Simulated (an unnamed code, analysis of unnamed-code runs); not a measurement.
# The substitutional impurity N_C in SiC (F-43m) at charge +1

How does the lattice of SiC (F-43m) respond to N_C at charge +1, and which states lie at the filling edge? The model is a cell of 54 host atoms with 1 C taken out and 1 N put in.

Main program and level: unnamed code; plane-wave PAW DFT, PBE; relaxation and single points of a defect supercell at fixed charge in a uniform background.

## 1. Starting point

The cell holds 54 atoms: 27 Si, 26 C and 1 N. Its edges and angles: a = 9.290 Å, b = 9.290 Å, c = 9.290 Å, α = 60.0°, β = 60.0°, γ = 60.0°. It derives from SiC (space group F-43m). Nearest the centre at fractional (0.417, 0.417, 0.417): N28 at 0.00 Å, Si27 at 1.90 Å, Si29 at 1.90 Å, Si33 at 1.90 Å, Si45 at 1.90 Å, C16 at 3.10 Å, C24 at 3.10 Å, C12 at 3.10 Å. The cell carries charge +1.

As a file:

```xyz
54
Lattice="0.0000 6.5691 6.5691 6.5691 0.0000 6.5691 6.5691 6.5691 0.0000" Properties=species:S:1:pos:R:3 pbc="T T T"
Si    0.0000    0.0000    0.0000
C     1.0948    1.0948    1.0948
Si    2.1897    2.1897    0.0000
C     3.2845    3.2845    1.0948
Si    4.3794    4.3794    0.0000
C     5.4742    5.4742    1.0948
Si    2.1897    0.0000    2.1897
C     3.2845    1.0948    3.2845
Si    4.3794    2.1897    2.1897
C     5.4742    3.2845    3.2845
Si    6.5691    4.3794    2.1897
C     7.6639    5.4742    3.2845
Si    4.3794    0.0000    4.3794
C     5.4742    1.0948    5.4742
Si    6.5691    2.1897    4.3794
C     7.6639    3.2845    5.4742
Si    8.7588    4.3794    4.3794
C     9.8536    5.4742    5.4742
Si    0.0000    2.1897    2.1897
C     1.0948    3.2845    3.2845
Si    2.1897    4.3794    2.1897
C     3.2845    5.4742    3.2845
Si    4.3794    6.5691    2.1897
C     5.4742    7.6639    3.2845
Si    2.1897    2.1897    4.3794
C     3.2845    3.2845    5.4742
Si    4.3794    4.3794    4.3794
N     5.4742    5.4742    5.4742
Si    6.5691    6.5691    4.3794
C     7.6639    7.6639    5.4742
Si    4.3794    2.1897    6.5691
C     5.4742    3.2845    7.6639
Si    6.5691    4.3794    6.5691
C     7.6639    5.4742    7.6639
Si    8.7588    6.5691    6.5691
C     9.8536    7.6639    7.6639
Si    0.0000    4.3794    4.3794
C     1.0948    5.4742    5.4742
Si    2.1897    6.5691    4.3794
C     3.2845    7.6639    5.4742
Si    4.3794    8.7588    4.3794
C     5.4742    9.8536    5.4742
Si    2.1897    4.3794    6.5691
C     3.2845    5.4742    7.6639
Si    4.3794    6.5691    6.5691
C     5.4742    7.6639    7.6639
Si    6.5691    8.7588    6.5691
C     7.6639    9.8536    7.6639
Si    4.3794    4.3794    8.7588
C     5.4742    5.4742    9.8536
Si    6.5691    6.5691    8.7588
C     7.6639    7.6639    9.8536
Si    8.7588    8.7588    8.7588
C     9.8536    9.8536    9.8536
```

Screening for the image-charge correction: ε∞ = 7.06, ε0 = 10.43, computed on the host (DFPT, PBEsol, on the r2SCAN cell), and a cell off the functional's own equilibrium shifts the ionic part.

The cell's shortest repeat is 9.3 Å.

## 2. Relaxation, PBE

Each atom starts 0.05 Å or so off its site in a random direction: a symmetric start keeps its symmetry, and would miss off-centre moves and Jahn–Teller distortions. Forces are taken at the zone centre alone. The cell holds 1 electron fewer than the neutral one, with a uniform background that keeps it neutral on the whole.

Contents of qp1.relax_smeared/input.yaml:

```yaml
crystal:
  lattice:
    - [0.0, 2.18969493, 2.18969493]
    - [2.18969493, 0.0, 2.18969493]
    - [2.18969493, 2.18969493, 0.0]
  atoms:
    - { symbol: Si, position: [0.0, 0.0, 0.0] }
    - { symbol: C, position: [0.25, 0.25, 0.25] }
  supercell: [3, 3, 3]
  defects: [{ substitution: { at: 27, symbol: "N" } }]
total_charge: 1
basis:
  ecutwfc: 420
  xc_grid: 2
hamiltonian:
  xc: pbe
  pseudopotentials: { kind: paw, paw: { folder: soft_1 } }
kpoints:
  mp_grid: { grid: [1, 1, 1] }
scf:
  occupations: { method: fermi_dirac, width: 0.01 }
  max_iter: 80
output:
  forces: true
  charged_corrections: { epsilon: 7.06, static_epsilon: 10.43 }
relax:
  f_tol: 0.01
  max_steps: 80
  random_displacement: { amplitude: 0.05, seed: 9416 }
checkpoint:
  write: "../qp1.relax_smeared.run"
  compress: false
  write_wavefunctions: true
  write_every: 100000
```

Run with:

```bash
$ dft run input.yaml --threads 4 --pin off --max-ram 7536MiB --backend cpu --events-out ev --progress --plain --runs-dir out
```

Numbers of over 12 decimals in the logs are rounded to 6 here.

Log:

```text
[... repeated set-up lines and file paths are left out, and long positions are rounded to six places ...]
Engine: dft, aarch64-unknown-linux-gnu
Pseudopotentials: kind: paw
Pseudopotential: Si, paw, valence charge 4, recommended cutoff 420 eV (normal), soft_1/Si.paw
Pseudopotential: C, paw, valence charge 4, recommended cutoff 420 eV (normal), soft_1/C.paw
Pseudopotential: N, paw, valence charge 5, recommended cutoff 420 eV (normal), soft_1/N.paw
Functional definition: PBE
  parameter kappa = 0.804
  parameter beta = 0.066725
  exchange = pbe_x(kappa = kappa, mu = beta*pi^2/3)
  correlation = pbe_c(beta = beta)
Crystal: 54 atoms, lattice volume = 566.950 Å³
Basis set: ecut = 420 eV, 11017 PW (Γ), exchange–correlation on 128×128×128 points (8 copies of the dense FFT grid, shifted against one another)
Bands: 162, of which v1, the nominal top of the filled ones, is band 108 counted from 1 (107 counted from 0)
Symmetry: 1 space group operations
k-points: 1
Non-local potential: Si, projectors of the file, l = 0: 2, l = 1: 2, l = 2: 1
Non-local potential: C, projectors of the file, l = 0: 2, l = 1: 2, l = 2: 1
Non-local potential: N, projectors of the file, l = 0: 2, l = 1: 2, l = 2: 1
PAW form: soft (Blöchl's): semilocal exchange-correlation on the pseudo side does not see the compensation charge
PAW one-centre angular grid: Si, 110 points (default); XC on 64 Gauss nodes
PAW one-centre angular grid: C, 110 points (default); XC on 64 Gauss nodes
PAW one-centre angular grid: N, 110 points (default); XC on 64 Gauss nodes
Initial density: superposition of atomic densities (chi_scale 0.1, normalization cell, long waves kept (reshape's long-wave potential 0.18 eV rms))
Initial wavefunctions: pseudopotential atomic-orbital guess
Functional: x = pbe(κ = 0.804, μ = 0.219515), c = pbe(β = 0.066725)
SCF iter   1: F=—  HF=-24131.543933 eV  |F-HF|=—  |Δ(HF+E_count)|=         —  Δρ=1.46e-1  dr2=1.55e2  ethr=3.10e-3  ⟨swp⟩=6.0  Hψ=695  notcnv=0  defer=27
preconditioner: auto → Resta (q_TF=auto, 2.323 Å⁻¹)  ε∞=4.4  [insulator: Δε(μ)=4.280 eV  Ē_g=12.486 eV  σ=0.010 eV  W_gap=1.00  n_scr=112 (ndim 8)  ℏωp=22.9 eV  f_vac=0.000  D(μ)=0.00/eV (n_scr^D=0)  ε∞_Penn≈4.4]
SCF iter   2: F=—  HF=-24086.279831 eV  |F-HF|=—  |Δ(HF+E_count)|=    4.53e1  Δρ=5.05e-2  dr2=1.46e1  ethr=3.10e-3  ⟨swp⟩=3.0  Hψ=346  notcnv=0  defer=48
SCF iter   3: F=—  HF=-24083.053655 eV  |F-HF|=—  |Δ(HF+E_count)|=    3.23e0  Δρ=2.01e-2  dr2=1.64e0  ethr=3.10e-3  ⟨swp⟩=3.0  Hψ=291  notcnv=0  defer=48
SCF iter   4: F=—  HF=-24082.974165 eV  |F-HF|=—  |Δ(HF+E_count)|=   7.95e-2  Δρ=2.92e-3  dr2=4.57e-2  ethr=7.58e-4  ⟨swp⟩=3.0  Hψ=165  notcnv=0  defer=48
SCF iter   5: F=—  HF=-24082.985849 eV  |F-HF|=—  |Δ(HF+E_count)|=   1.17e-2  Δρ=1.42e-3  dr2=9.60e-3  ethr=2.12e-5  ⟨swp⟩=3.0  Hψ=307  notcnv=0  defer=48
SCF iter   6: F=—  HF=-24082.987700 eV  |F-HF|=—  |Δ(HF+E_count)|=   1.85e-3  Δρ=3.53e-4  dr2=5.46e-4  ethr=4.44e-6  ⟨swp⟩=3.0  Hψ=229  notcnv=0  defer=48
SCF iter   7: F=—  HF=-24082.988415 eV  |F-HF|=—  |Δ(HF+E_count)|=   7.15e-4  Δρ=8.16e-5  dr2=3.22e-5  ethr=2.53e-7  ⟨swp⟩=2.0  Hψ=222  notcnv=0  defer=48
SCF iter   8: F=-24082.988427 eV  HF=-24082.988427 eV  |F-HF|=3.93e-7  |Δ(HF+E_count)|=   1.22e-5  Δρ=2.01e-5  dr2=2.23e-6  ethr=1.16e-9  ⟨swp⟩=5.0  Hψ=571  notcnv=0
SCF 1 converged in 8 iterations: F = -24082.988427 eV  dr2 = 2.23e-6
  greatest PAW one-centre occupation: 0.775 electrons in one spin orbital (limit 2), on the N atom at site 27 (counted from 0), in its partial waves of l = 0
relax step   1: F+E_penalty+E_count = -24082.98842676 eV  Δ(F+E_penalty+E_count) = +0.000e0 eV  max|allowed force component| = 2.106e0 eV/Å  Δτ_max = 0.0000 Å  (8 SCF iters, dr2 threshold 2.50e-6 eV, accepted)
[... the SCF cycles and remarks between the steps are left out from here to the last step ...]
relax step   2: F+E_penalty+E_count = -24084.38921074 eV  Δ(F+E_penalty+E_count) = -1.401e0 eV  max|allowed force component| = 1.026e0 eV/Å  Δτ_max = 0.0654 Å  (5 SCF iters, dr2 threshold 1.00e-4 eV, accepted)
relax step   3: F+E_penalty+E_count = -24084.81684030 eV  Δ(F+E_penalty+E_count) = -4.276e-1 eV  max|allowed force component| = 1.759e-2 eV/Å  Δτ_max = 0.0428 Å  (5 SCF iters, dr2 threshold 6.57e-5 eV, accepted)
relax step   4: F+E_penalty+E_count = -24084.81684299 eV  Δ(F+E_penalty+E_count) = -2.692e-6 eV  max|allowed force component| = 1.755e-2 eV/Å  Δτ_max = 0.0000 Å  (4 SCF iters, accepted)
SCF iter   1: F=—  HF=-24084.816586 eV  |F-HF|=—  |Δ(HF+E_count)|=         —  Δρ=1.48e-4  dr2=1.38e-4  ethr=1.64e-6  ⟨swp⟩=5.0  Hψ=391  notcnv=0  defer=48
SCF iter   2: F=—  HF=-24084.816574 eV  |F-HF|=—  |Δ(HF+E_count)|=   1.21e-5  Δρ=7.68e-5  dr2=3.39e-5  ethr=6.37e-8  ⟨swp⟩=2.0  Hψ=295  notcnv=0  defer=48
SCF iter   3: F=—  HF=-24084.816975 eV  |F-HF|=—  |Δ(HF+E_count)|=   4.01e-4  Δρ=1.70e-5  dr2=1.25e-6  ethr=1.57e-8  ⟨swp⟩=2.0  Hψ=203  notcnv=0  defer=48
SCF iter   4: F=—  HF=-24084.816975 eV  |F-HF|=—  |Δ(HF+E_count)|=   1.59e-7  Δρ=5.58e-6  dr2=1.89e-7  ethr=5.81e-10  ⟨swp⟩=2.0  Hψ=222  notcnv=0  defer=48
SCF iter   5: F=-24084.816975 eV  HF=-24084.816975 eV  |F-HF|=6.69e-9  |Δ(HF+E_count)|=   5.12e-9  Δρ=1.91e-6  dr2=2.09e-8  ethr=4.63e-11  ⟨swp⟩=5.0  Hψ=492  notcnv=0
SCF 5 converged in 5 iterations: F = -24084.816975 eV  dr2 = 2.09e-8
relax step   5: F+E_penalty+E_count = -24084.81697457 eV  Δ(F+E_penalty+E_count) = -1.316e-4 eV  max|allowed force component| = 3.773e-4 eV/Å  Δτ_max = 0.0012 Å  (5 SCF iters, accepted)
NSCF: frozen V_eff on 1 k-points
the band table was solved once a step of the walk had ended and its energy, with any forces and stress, was formed, with the checks that follow a solve (886 applications of the Hamiltonian). They found nothing against the state; [...]
SCF converged after 5 iterations
Free energy (F): -24084.816975 eV
Harris-Foulkes:  -24084.816975 eV  (|F-HF|=6.69e-9)
Internal energy: -24084.816975 eV  (E = F + TS)
E sigma→0 (E₀):  -24084.816975 eV
Fermi energy:    10.509325 eV
--- Per-component energies (eV) ---
  E_band       = 766.820700
  E_kinetic    = 3649.776162
  E_local      = -2756.086981  (includes V_loc(G=0)·N_el)
  E_nonlocal   = 1206.995217
  E_hartree    = 931.714987
  E_xc         = -2846.376500
  E_vxc        = -2928.000926  (∫ρ·V_xc dr)
  E_paw        = -16544.867824  (= ΣΔE_a)
  E_vpaw       = -269.296046  (= ΣTr[D̂ρ^β])
  E_aug_tail   = 0.002289  (compensation charges beyond the density's cutoff)
  E_ewald      = -7725.974325
  E_smearing   = -0.000000  (= −TS)
  E_closure    = -0.000000  (closes the sum)
  E_deformation_potential = 17.774914  (in the stress; not in F)
  Σ components = -24084.816975   (vs F -24084.816975, Δ=0.00e0)
--- Forces (eV/Å), atoms counted from 1 ---
  atom   1  Si    -0.00007884    -0.00000882    -0.00007909
  atom   2  C      0.00011653     0.00005565     0.00002772
  [... 9 atoms left out ...]
  atom  12  C     -0.00026342     0.00011718     0.00025053
  [... 3 atoms left out ...]
  atom  16  C     -0.00023090     0.00037728    -0.00011080
  [... 7 atoms left out ...]
  atom  24  C     -0.00002309    -0.00023003     0.00031593
  [... 2 atoms left out ...]
  atom  27  Si     0.00014970     0.00009311     0.00015621
  atom  28  N     -0.00017885    -0.00002925     0.00006571
  atom  29  Si    -0.00014658    -0.00019592     0.00004856
  atom  30  C     -0.00028783    -0.00025838     0.00005449
  [... 1 atom left out ...]
  atom  32  C      0.00001032     0.00023081    -0.00023623
  atom  33  Si    -0.00030530     0.00004674    -0.00003251
  [... 11 atoms left out ...]
  atom  45  Si     0.00015233    -0.00016965    -0.00015290
  [... 9 atoms left out ...]
  max |Σ_I F_I| component: 5.67e-6 eV/Å
--- Charged-cell corrections in eV (Makov–Payne, q = +1.000 e, ε = 10.430) ---
  F (periodic)     = -24084.816975  (uncorrected; the corrections below are reported, never added to it)
  E_corr1          = +0.240896  (monopole, q²α_M/2εL)
  F Makov-Payne    = -24084.576079  (F + E_corr1; no measured alignment; for a localised charge, not one spread in a band: unchecked)
  no potential alignment in this run, which stands beside a crystal: run the host's input off dft write-host-input, and read the two finished runs by dft place-levels (neither reads a slab, a wire or a sheet, whose cell leaves a vacuum)
--- Band table (eV) ---
  k-point 0: bands = ["-6.9887", "-5.5604", "-3.8649", "-3.8649", [... 154 left out ...] "16.9743", "16.9743", "17.8843", "17.8844"]
--- Relaxed structure (5 steps of the walk, 5 accepted, 0 SCFs on fresh bases) ---
  F+E_penalty+E_count = -24084.81697457 eV   max|allowed force component| = 3.773e-4 eV/Å
  atoms:
    - { symbol: Si, position: [-0.000804, -1.2541685227868452e-5, 0.000124] }
    - { symbol: C, position: [0.082632, 0.083425, 0.083560] }
    [... 9 atoms left out ...]
    - { symbol: C, position: [0.083917, 0.417064, 0.748512] }
    [... 3 atoms left out ...]
    - { symbol: C, position: [0.083918, 0.748374, 0.417198] }
    [... 7 atoms left out ...]
    - { symbol: C, position: [0.416271, 0.084708, 0.748514] }
    [... 2 atoms left out ...]
    - { symbol: Si, position: [0.331264, 0.332052, 0.332199] }
    - { symbol: N, position: [0.416009, 0.416801, 0.416945] }
    - { symbol: Si, position: [0.331264, 0.332055, 0.671183] }
    - { symbol: C, position: [0.416271, 0.417061, 0.748517] }
    [... 1 atom left out ...]
    - { symbol: C, position: [0.416272, 0.748374, 0.084849] }
    - { symbol: Si, position: [0.331264, 0.671040, 0.332197] }
    [... 11 atoms left out ...]
    - { symbol: Si, position: [0.670250, 0.332054, 0.332196] }
    [... 9 atoms left out ...]
```

Wall time 12 s (4 threads of Arm Neoverse V1, shared host); peak memory 0.65 GiB; 41 s of CPU time.

Relaxation path:

```csv
step,energy less that of the first step (eV),largest force component (eV/Å)
1,0.0000,2.1060
2,-1.4008,1.0255
3,-1.8284,0.0176
4,-1.8284,0.0175
5,-1.8285,0.0004
```

The atoms that moved most (Å, from the sites as typed, ahead of the random displacement, the mean shift of all atoms taken out):

```csv
atom,dx,dy,dz,length
Si29,0.019,0.019,-0.019,0.032
Si33,0.019,-0.019,0.019,0.032
Si45,-0.019,0.019,0.019,0.032
Si27,-0.019,-0.019,-0.019,0.032
C26,0.010,0.010,0.003,0.014
C46,0.003,-0.010,-0.010,0.014
C34,-0.010,0.003,-0.010,0.014
C40,0.010,-0.010,-0.003,0.014
```

The largest force component ends at 0.0004 eV/Å, within the tolerance of 0.01 eV/Å. The energy fell by 1.83 eV, counted from the randomly displaced start.

Neighbours of N28 at the end:

```csv
atom,distance (Å)
Si29,1.928
Si33,1.928
Si27,1.928
Si45,1.928
C12,3.083
C26,3.083
C24,3.083
C46,3.083
C34,3.083
C16,3.083
C40,3.083
C10,3.083
C30,3.083
C32,3.083
C44,3.083
C22,3.083
```

(Continued in part 2 of 2.)

[Logs are printed without paths, hosts, clocks, repeated set-up lines and the standing remarks that a program may print on its own settings, such as how far it seeks lower states.]

[Hosts, paths, dates, database ids (printed as entryN), source tags and the programs' standing remarks are cut or masked in the printed files.]

[A defect's name tells the site on which it was built; relaxed atoms can leave that site.]

[For some hosts the program warned that the k-mesh of the response run may be too coarse for force constants and the static dielectric constant; such warnings are not shown here.]
